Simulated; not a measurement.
# SrPd2N2 (model structure): optical spectrum from first principles

What colour and refractive index does SrPd2N2 (model structure) have at this level of theory? The structure is a model built here, which may or may not match a known phase. It was built so: All P replaced by N in the I4/mmm structure of SrP2Pd2.

Main program and level: unnamed code; DFT, PBE, plane-wave PAW, default files, scalar-relativistic, independent-particle optical response without local fields.

Report form: the programs' logs are mostly left out.

### Step 1. The structure

It takes space group I4/mmm (No. 139, tetragonal). Conventional cell: a = 3.841 Å, b = 3.841 Å, c = 8.802 Å, α = 90.00°, β = 90.00°, γ = 90.00°. Nearest to Pd lie 4 N at 2.26 Å. Nearest to Sr lie 10 N at 2.90 to 3.40 Å and 8 Pd at 2.92 Å. N has 1 N at 2.01 Å and 4 Pd at 2.26 Å and 5 Sr at 2.90 to 3.40 Å nearest. All P replaced by N in the I4/mmm structure of SrP2Pd2. Farther neighbours and most contacts between anions are not listed.

Structure file:

```cif
data_structure
_symmetry_space_group_name_H-M 'P 1'
_symmetry_Int_Tables_number 1
_cell_length_a 5.1717
_cell_length_b 5.1717
_cell_length_c 5.1717
_cell_angle_alpha 136.403
_cell_angle_beta 136.403
_cell_angle_gamma 63.358
_cell_volume 64.93
loop_
_atom_site_label
_atom_site_type_symbol
_atom_site_fract_x
_atom_site_fract_y
_atom_site_fract_z
_atom_site_occupancy
Pd1 Pd 0.25000 0.75000 0.50000 1
Pd2 Pd 0.75000 0.25000 0.50000 1
Sr3 Sr 0.00000 0.00000 0.00000 1
N4 N 0.61400 0.61400 0.00000 1
N5 N 0.38600 0.38600 0.00000 1
```

### Step 2. Relaxation

The structure was built or cut out here, so it is relaxed before any spectrum is computed.

This step: DFT, PBE, plane-wave PAW, default files, scalar-relativistic, relaxation.

Input file input.yaml:

```yaml
crystal:
  lattice:
    - [-1.92048777, 1.92048777, 4.40113668]
    - [1.92048777, -1.92048777, 4.40113668]
    - [1.92048777, 1.92048777, -4.40113668]
  atoms:
    - { symbol: Pd, position: [0.25, 0.75, 0.5] }
    - { symbol: Pd, position: [0.75, 0.25, 0.5] }
    - { symbol: Sr, position: [0.0, 0.0, 0.0] }
    - { symbol: "N", position: [0.614, 0.614, 0.0] }
    - { symbol: "N", position: [0.386, 0.386, 0.0] }
kpoints:
  mp_grid: { grid: [8, 8, 8] }
scf:
  occupations: { method: fermi_dirac, width: 0.05 }
hamiltonian:
  xc: pbe
  pseudopotentials: { kind: paw }
output:
  forces: true
  stress: true
relax:
  f_tol: 0.02
  max_steps: 50
  cell: {}
```

Command:

```console
dft run input.yaml --threads 2 --pin off --max-ram 5120MiB --backend cpu --events-out ev --progress --plain --runs-dir out
```

Wall time 60 s (2 threads of Arm Neoverse V2, shared host); peak memory 0.49 GiB.

Step by step:

```csv
step,energy less that of the first step (eV),largest force component (eV/Å),pressure (GPa),volume (Å³)
1,0.0000,1.2365,16.27,64.93
2,-0.4205,0.9138,1.70,70.79
3,-0.6137,1.1332,-1.49,72.01
4,-1.1806,2.6904,-3.11,71.95
5,-2.4521,2.0294,4.41,72.13
6,7.9420,97.6854,70.74,75.08
7,-2.6153,1.8370,2.13,73.93
8,-2.7252,0.6519,-1.27,78.81
9,-2.7432,0.1012,0.19,78.69
10,-2.7433,0.0297,0.12,78.68
11,-2.7433,0.0004,0.02,78.74
12*,-2.8561,0.1040,1.92,78.74
13,-2.8892,0.0087,0.81,80.54
14,-2.8995,0.1567,0.19,81.86
15,-2.8998,0.0475,-0.04,81.87
16,-2.8997,0.0006,0.00,81.89
17*,-2.9068,0.0095,0.03,81.89
18,-2.9069,0.0005,0.01,81.97
19*,-2.9070,0.0005,0.01,81.97
```

Relaxation steps marked * repeat the geometry before them on a plane-wave basis chosen anew for their cell, so energy and pressure can jump there. Relaxation step 6 was tried and not accepted.

The run keeps the 16 symmetry operations that it works with, so distortions that break them were not tested.

```csv
cell as run,before,after,change
a (Å),5.172,6.027,+16.5 %
b (Å),5.172,6.027,+16.5 %
c (Å),5.172,6.027,+16.5 %
α (°),136.40,142.12,+4.2 %
β (°),136.40,142.12,+4.2 %
γ (°),63.36,54.64,-13.8 %
volume (Å³/atom),12.99,16.39,+26.2 %
```

The atoms that moved most (Å, as changes of fractional coordinates times the final cell):

```csv
atom,dx,dy,dz,length
N4,0.000,0.000,-0.621,0.621
N5,0.000,0.000,0.621,0.621
```

The relaxation ends with a largest force component of 5.4e-4 eV/Å and a pressure of 0.01 GPa.

### Step 3. Ground state and bands

The self-consistent density comes first; it also tells whether there is a gap, which decides the occupations and the need for a Drude term.

This step: DFT, PBE, plane-wave PAW, default files, scalar-relativistic, ground state.

Input file input.yaml:

```yaml
crystal:
  lattice:
    - [-1.9562644013, 1.9562644013, 5.3549914046]
    - [1.9562644013, -1.9562644013, 5.3549914046]
    - [1.9562644013, 1.9562644013, -5.3549914046]
  atoms:
    - { symbol: Pd, position: [0.25, 0.75, 0.5] }
    - { symbol: Pd, position: [0.75, 0.25, 0.5] }
    - { symbol: Sr, position: [0.0, 0.0, 0.0] }
    - { symbol: "N", position: [0.5560568179, 0.5560568179, 0.0] }
    - { symbol: "N", position: [0.4439431821, 0.4439431821, 0.0] }
kpoints:
  mp_grid: { grid: [8, 8, 8] }
  band_path:
    path:
      - [[0.0, 0.0, 0.0], [-0.5, 0.5, 0.0], [-0.5, 0.5, -0.06672791], [-0.28336396, 0.28336396, -0.28336396], [0.0, 0.0, 0.0], [0.5, 0.5, -0.5], [0.28336396, 0.71663604, -0.71663604], [0.0, 0.5, -0.5], [-0.25, 0.75, -0.25], [0.06672791, 0.93327209, -0.5], [0.5, 0.5, -0.5]]
      - [[-0.5, 0.5, 0.0], [-0.25, 0.75, -0.25]]
    npoints: 6
scf:
  occupations: { method: fermi_dirac, width: 0.05 }
  n_extra_bands: 9
hamiltonian:
  xc: pbe
  pseudopotentials: { kind: paw }
output:
  forces: true
  stress: true
  populations: true
  write_bands: true
  write_density: true
  write_potential: true
  elf: true
  volumetric_format: npy
```

Wall time 7.9 s (2 threads); peak memory 0.48 GiB.

This step gave:

| Property | Result |
| --- | --- |
| free energy | -18257.4164 eV |
| Fermi energy | 12.20 eV |
| electrons | 56 |
| symmetry operations | 16 |
| pressure | 0.01275 GPa |
| volume | 81.97 Å³ |
| gap on the path | 0 eV |

There are states at the Fermi level within the smearing, so the occupations stay smeared and the carriers get a Drude term. The cell is left with a pressure of 0.0 GPa after its relaxation.

The electronic bands at the labelled points (eV, zero at the Fermi level; # counts the bands kept):

```csv
point,#12,#13,#14,#15,#16,#17,#18,#19
Γ,-1.09,-1.09,-0.25,0.12,0.12,0.60,1.04,3.29
halfway,-1.64,-0.93,-0.85,-0.41,0.04,0.80,2.99,3.35
X,-1.28,-1.01,-0.81,-0.80,0.89,2.06,2.55,4.21
halfway,-1.28,-1.11,-0.81,-0.69,0.82,2.09,2.48,4.20
Y,-1.28,-1.26,-0.81,-0.51,0.63,2.16,2.33,4.18
halfway,-1.42,-1.36,-1.03,-0.49,0.31,1.40,1.95,4.38
S,-1.50,-1.40,-1.40,-0.95,0.76,1.26,1.27,3.86
halfway,-1.31,-0.89,-0.83,-0.54,-0.15,0.84,2.31,2.93
Γ,-1.09,-1.09,-0.25,0.12,0.12,0.60,1.04,3.29
halfway,-1.00,-1.00,-0.25,0.60,0.72,0.72,1.58,2.65
Z,-0.94,-0.94,-0.25,0.60,1.28,1.28,2.09,2.10
halfway,-1.11,-1.11,-0.56,-0.23,1.15,1.31,2.17,2.75
S1,-1.50,-1.40,-1.40,-0.95,0.76,1.26,1.27,3.86
halfway,-1.62,-1.52,-1.38,-0.79,0.21,1.24,1.73,3.55
N,-1.73,-1.56,-1.38,-0.55,-0.18,1.22,2.11,3.17
halfway,-1.53,-1.19,-1.08,-0.06,0.31,0.91,2.27,4.34
P,-1.39,-0.80,-0.80,0.26,0.26,1.68,2.98,4.49
halfway,-1.39,-0.85,-0.81,-0.35,0.68,1.81,2.76,4.27
Y1,-1.28,-1.26,-0.81,-0.51,0.63,2.16,2.33,4.18
halfway,-1.20,-0.95,-0.84,-0.76,0.66,1.64,2.65,3.05
Z,-0.94,-0.94,-0.25,0.60,1.28,1.28,2.09,2.10
jump to X,-1.28,-1.01,-0.81,-0.80,0.89,2.06,2.55,4.21
halfway,-1.38,-0.81,-0.80,-0.40,0.73,1.83,2.80,4.28
P,-1.39,-0.80,-0.80,0.26,0.26,1.68,2.98,4.49
```

Valence density in the ab plane of the cell as run, not the conventional one, at fractional z = 0.000, with atoms of Sr and N within 0.2 Å of it. It is the smooth field of the valence electrons, not physical close to the nuclei.

Values in e/Å³, 9 rows by 16 columns, each cell a mean:
```
2.2 2.6 1.7 0.5 0.1 0.1 0.1 0.2 0.2 0.2 0.2 0.1 0.1 0.2 0.8 1.9
0.6 1.0 0.9 0.4 0.2 0.1 0.1 0.2 0.1 0.1 0.1 0.1 0.1 0.1 0.1 0.3
0.1 0.1 0.1 0.1 0.2 0.2 0.5 0.9 0.9 0.5 0.2 0.1 0.1 0.1 0.1 0.1
0.2 0.1 0.1 0.2 0.4 0.8 1.3 2.3 3.3 3.0 1.4 0.3 0.1 0.1 0.2 0.2
0.3 0.2 0.1 0.1 0.4 1.5 3.1 3.6 3.5 3.0 2.3 0.9 0.2 0.1 0.2 0.2
0.2 0.2 0.1 0.1 0.1 0.4 1.5 2.7 2.5 1.4 0.7 0.4 0.2 0.1 0.1 0.1
0.1 0.1 0.1 0.1 0.1 0.1 0.1 0.3 0.5 0.5 0.3 0.2 0.1 0.2 0.2 0.1
0.9 0.3 0.1 0.1 0.1 0.1 0.1 0.1 0.1 0.1 0.1 0.1 0.3 0.9 1.5 1.5
2.1 1.9 0.7 0.2 0.1 0.1 0.2 0.2 0.2 0.2 0.1 0.1 0.2 0.8 2.3 2.3
```
Atoms in or near the plane, at fractional coordinates: Sr at (0.00, 0.00), N at (0.56, 0.56), N at (0.44, 0.44).

ELF in the ab plane of the cell as run, not the conventional one, at fractional z = 0.000, with atoms of Sr and N within 0.2 Å of it. It is the smooth field of the valence electrons, not physical close to the nuclei.

Ten even steps from '0' (0.05) to '9' (0.87), each cell a mean:
```
25960011111110387
88982001111110048
79971001000111003
14530034310001100
00000158862000111
10002358998200111
11026777559820011
11016977725961011
11104973675983011
11101794377884111
11100289777553001
11110027997310000
01111001466200120
30011100012003786
84001111100005999
79401111111004985
07830111111101782
```
Atoms in or near the plane, at fractional coordinates: Sr at (0.00, 0.00), N at (0.56, 0.56), N at (0.44, 0.44).

### Step 4. Spectrum

With the density converged, the vertical transitions are summed over the zone.

This step: DFT, PBE, plane-wave PAW, default files, scalar-relativistic, independent-particle optical response without local fields.

input.yaml, the sections that differ from step 3:

```yaml
kpoints:
  mp_grid: { grid: [11, 11, 11] }
scf:
  occupations: { method: fermi_dirac, width: 0.1 }
output:
  optics:
    e_range: [0, 30]
    de: 0.05
    sigma: 0.1
    drude_damping: 0.05
    nscf_kmesh: { grid: [12, 12, 12] }
    bands: auto
# crystal, hamiltonian: as in step 3
```

Run time: 5.5 min. Hardware: 2 threads; peak memory 3.1 GiB; 8.8 min of CPU time.

Read-outs, printed or worked out from the files:

* main peak of the optical conductivity above 1 eV, first axis: 22.64 eV
* Drude plasma energy, first axis: 3.551 eV
* bands summed: 125
* spectra valid up to: 52.4551 eV
* program's estimate of the k-sum error in Im epsilon: 0.21 %
* electrons in the f-sum: 44.75

The Im ε has structure finer than the step of the table below, so its rows give means over 1 eV, whole bins alone (the curve runs from 0.3 to 30 eV). Peaks (eV: height): E ∥ x or y 2.5: 16.6, 12.2: 3.75, 22.6: 3.85; E ∥ z 1.0: 20.7, 1.7: 27.8, 2.5: 17.9, 7.9: 5.51.

Im ε against photon energy; means over each step:

```csv
photon energy (eV),E ∥ x or y,E ∥ z
1,25.9,19.6
2,12.4,20.0
3,7.34,12.8
4,3.62,7.80
5,2.38,2.76
6,2.40,2.18
7,2.09,3.63
8,1.68,4.33
9,1.30,2.04
10,1.54,1.11
11,2.43,1.39
12,2.79,1.37
13,1.82,1.19
14,1.45,0.906
15,1.08,1.25
16,1.09,1.08
17,1.13,1.23
18,1.25,1.73
19,1.26,1.33
20,1.64,1.57
21,1.76,1.94
22,1.96,1.99
23,2.47,2.48
24,1.99,1.21
25,1.23,1.14
26,0.955,0.987
27,0.797,0.811
28,0.724,0.699
29,0.727,0.633
```

Table of Re ε by photon energy:

```csv
photon energy (eV),E ∥ x or y,E ∥ z
1,-13.6,7.91
2,1.93,-2.29
3,-4.62,-4.69
4,-1.04,-3.57
5,0.0838,-2.20
6,0.600,0.801
7,0.680,-0.0170
8,0.790,-0.780
9,1.47,-0.901
10,1.95,0.124
11,2.31,0.612
12,2.06,0.877
13,0.328,0.397
14,0.708,1.18
15,0.872,1.08
16,1.08,1.33
17,1.44,1.60
18,1.46,1.46
19,1.54,1.17
20,1.29,1.25
21,1.42,1.47
22,1.41,0.911
23,-0.116,-1.39
24,-0.185,0.334
25,-0.355,0.298
26,-0.0575,-0.0338
27,0.164,0.250
28,0.305,0.279
29,0.302,0.392
30,0.306,0.416
```

Values under 1 per cm are given as 1. The absorption coefficient by photon energy:

```csv
photon energy (eV),E ∥ x or y (1/cm),E ∥ z (1/cm)
1.00,4.5e5,2.7e5
2.00,4.6e5,6.1e5
3.00,7.6e5,8.9e5
4.00,6.6e5,1.0e6
5.00,5.7e5,9.1e5
6.00,5.8e5,5.1e5
7.00,5.9e5,9.3e5
8.00,5.4e5,1.4e6
9.00,4.3e5,1.1e6
10.00,5.0e5,6.9e5
11.00,8.5e5,7.3e5
12.00,1.1e6,7.0e5
13.00,1.2e6,7.6e5
14.00,1.1e6,5.4e5
15.00,7.9e5,8.5e5
16.00,7.7e5,7.0e5
17.00,7.2e5,7.2e5
18.00,9.0e5,1.1e6
19.00,9.0e5,9.8e5
20.00,1.3e6,1.3e6
21.00,1.4e6,1.4e6
22.00,1.5e6,1.7e6
23.00,2.3e6,3.5e6
24.00,2.5e6,1.7e6
25.00,2.2e6,1.7e6
26.00,1.9e6,1.9e6
27.00,1.6e6,1.5e6
28.00,1.4e6,1.3e6
29.00,1.5e6,1.2e6
30.00,1.3e6,1.3e6
```

The refractive index n and extinction k by photon energy:

```csv
photon energy (eV),"n, E ∥ x or y","k, E ∥ x or y","n, E ∥ z","k, E ∥ z"
2,2.65,2.26,2.60,3.01
4,1.27,1.63,1.60,2.47
6,1.22,0.946,1.22,0.834
8,1.11,0.669,1.46,1.70
10,1.48,0.492,0.766,0.680
12,1.70,0.910,1.10,0.573
14,1.15,0.786,1.15,0.379
16,1.15,0.477,1.23,0.429
18,1.31,0.494,1.35,0.604
20,1.31,0.647,1.29,0.649
22,1.37,0.676,1.21,0.750
24,0.955,1.05,0.913,0.706
26,0.674,0.715,0.701,0.725
28,0.733,0.482,0.702,0.463
30,0.700,0.428,0.776,0.433
```

The loss function −Im 1/ε at q → 0 has structure finer than the step of the table below, so its rows give means over 0.5 eV, whole bins alone (the curve runs from 0.3 to 30 eV). Peaks (eV: height): E ∥ x or y 7.95: 0.527, 14.40: 0.684, 27.35: 1.28; E ∥ z 5.60: 0.523, 10.05: 0.957, 12.95: 0.877, 18.70: 0.541, 23.80: 1.01, 26.45: 1.33, 27.85: 1.36.

The loss function −Im 1/ε at q → 0 by energy loss; means over each step:

```csv
energy loss (eV),E ∥ x or y,E ∥ z
1.0,0.0342,0.0488
1.5,0.0757,0.0346
2.0,0.0834,0.0566
2.5,0.0629,0.0593
3.0,0.0995,0.0770
3.5,0.202,0.0959
4.0,0.238,0.104
4.5,0.340,0.126
5.0,0.407,0.236
5.5,0.395,0.461
6.0,0.386,0.408
6.5,0.365,0.222
7.0,0.446,0.273
7.5,0.389,0.241
8.0,0.494,0.206
8.5,0.419,0.244
9.0,0.330,0.420
9.5,0.265,0.694
10.0,0.242,0.908
10.5,0.210,0.597
11.0,0.232,0.602
11.5,0.297,0.568
12.0,0.254,0.542
12.5,0.411,0.464
13.0,0.537,0.827
13.5,0.571,0.563
14.0,0.526,0.416
14.5,0.637,0.347
15.0,0.544,0.429
15.5,0.450,0.439
16.0,0.457,0.375
16.5,0.401,0.356
17.0,0.340,0.298
17.5,0.371,0.310
18.0,0.359,0.329
18.5,0.363,0.458
19.0,0.315,0.434
19.5,0.293,0.350
20.0,0.364,0.374
20.5,0.345,0.351
21.0,0.351,0.339
21.5,0.371,0.377
22.0,0.338,0.428
22.5,0.248,0.306
23.0,0.481,0.334
23.5,0.448,0.759
24.0,0.497,0.813
24.5,0.571,0.823
25.0,0.839,0.850
25.5,1.01,0.855
26.0,1.03,1.000
26.5,1.16,1.22
27.0,1.19,1.11
27.5,1.22,1.14
28.0,1.19,1.29
28.5,1.09,1.22
29.0,1.17,1.13
29.5,1.26,1.01
```

At chosen wavelengths:

```csv
wavelength (nm),n xy,k xy,R (%) xy,1/α xy,n z,k z,R (%) z,1/α z
1550,2.67,5.273,74.1,23 nm,3.01,2.580,47.0,48 nm
1064,2.22,3.822,64.5,22 nm,3.63,2.354,46.2,36 nm
800,1.96,2.747,51.9,23 nm,4.36,2.960,53.5,22 nm
633,2.60,2.221,41.9,23 nm,2.64,3.241,55.5,16 nm
532,2.82,2.642,47.7,16 nm,3.08,2.566,47.0,16 nm
405,1.23,2.454,55.3,13 nm,1.91,2.731,52.0,12 nm
193,1.35,0.912,15.0,17 nm,1.65,0.840,14.6,18 nm
```

A polished face would reflect 48 % of daylight and look faintly blue (CIE x = 0.294, y = 0.305 under D65).

### Step 5. Summary of results

| Quantity | Value |
| --- | --- |
| gap on the path | 0 eV |
| main peak of the optical conductivity above 1 eV, first axis | 22.6 eV |
| Drude plasma energy, first axis | 3.55 eV |

At this level (PBE, independent particles) SrPd2N2 is a metal with a Drude plasma energy of 3.6 eV along x, 3.6 eV along y and 3.3 eV along z; it reflects 46 % at 550 nm for E ∥ x. The cell grew by 26.2 % in volume. Along x the bare Drude plasma energy is 3.6 eV; Re ε first rises through zero at 1.76 eV, far lower, because interband transitions screen the carriers. Im ε is 10 there, so the loss peak at that energy is weak. A polished face would reflect 48 % of daylight and look faintly blue (CIE x = 0.294, y = 0.305 under D65). In the base run ε includes the program's bounded estimate of what the bands above those summed add. The carriers' damping of 0.05 eV is typed, not computed; at 0.8 eV the carriers give 4 % of Im ε along the first axis; the rest comes from the sum over bands, which at low energy also holds close bands and the noise of the mesh. The cell grew by 26 % in the relaxation, which can come from the guessed start or, where layers or molecules are weakly bound, from the missing dispersion term; a larger cell lowers ε. The Fermi-Dirac width of 0.1 eV acts as an electron temperature of 1200 K in the carriers' term. Besides steps told in other documents, this task had 1 step that ran out of time; those not told in a step above aren't shown.

[Logs are printed without paths, hosts, clocks, repeated set-up lines and the standing remarks that a program may print on its own settings, such as how far it seeks lower states.]

[Hosts, paths, dates, database ids (printed as entryN), source tags and the programs' standing remarks are cut or masked in the printed files.]
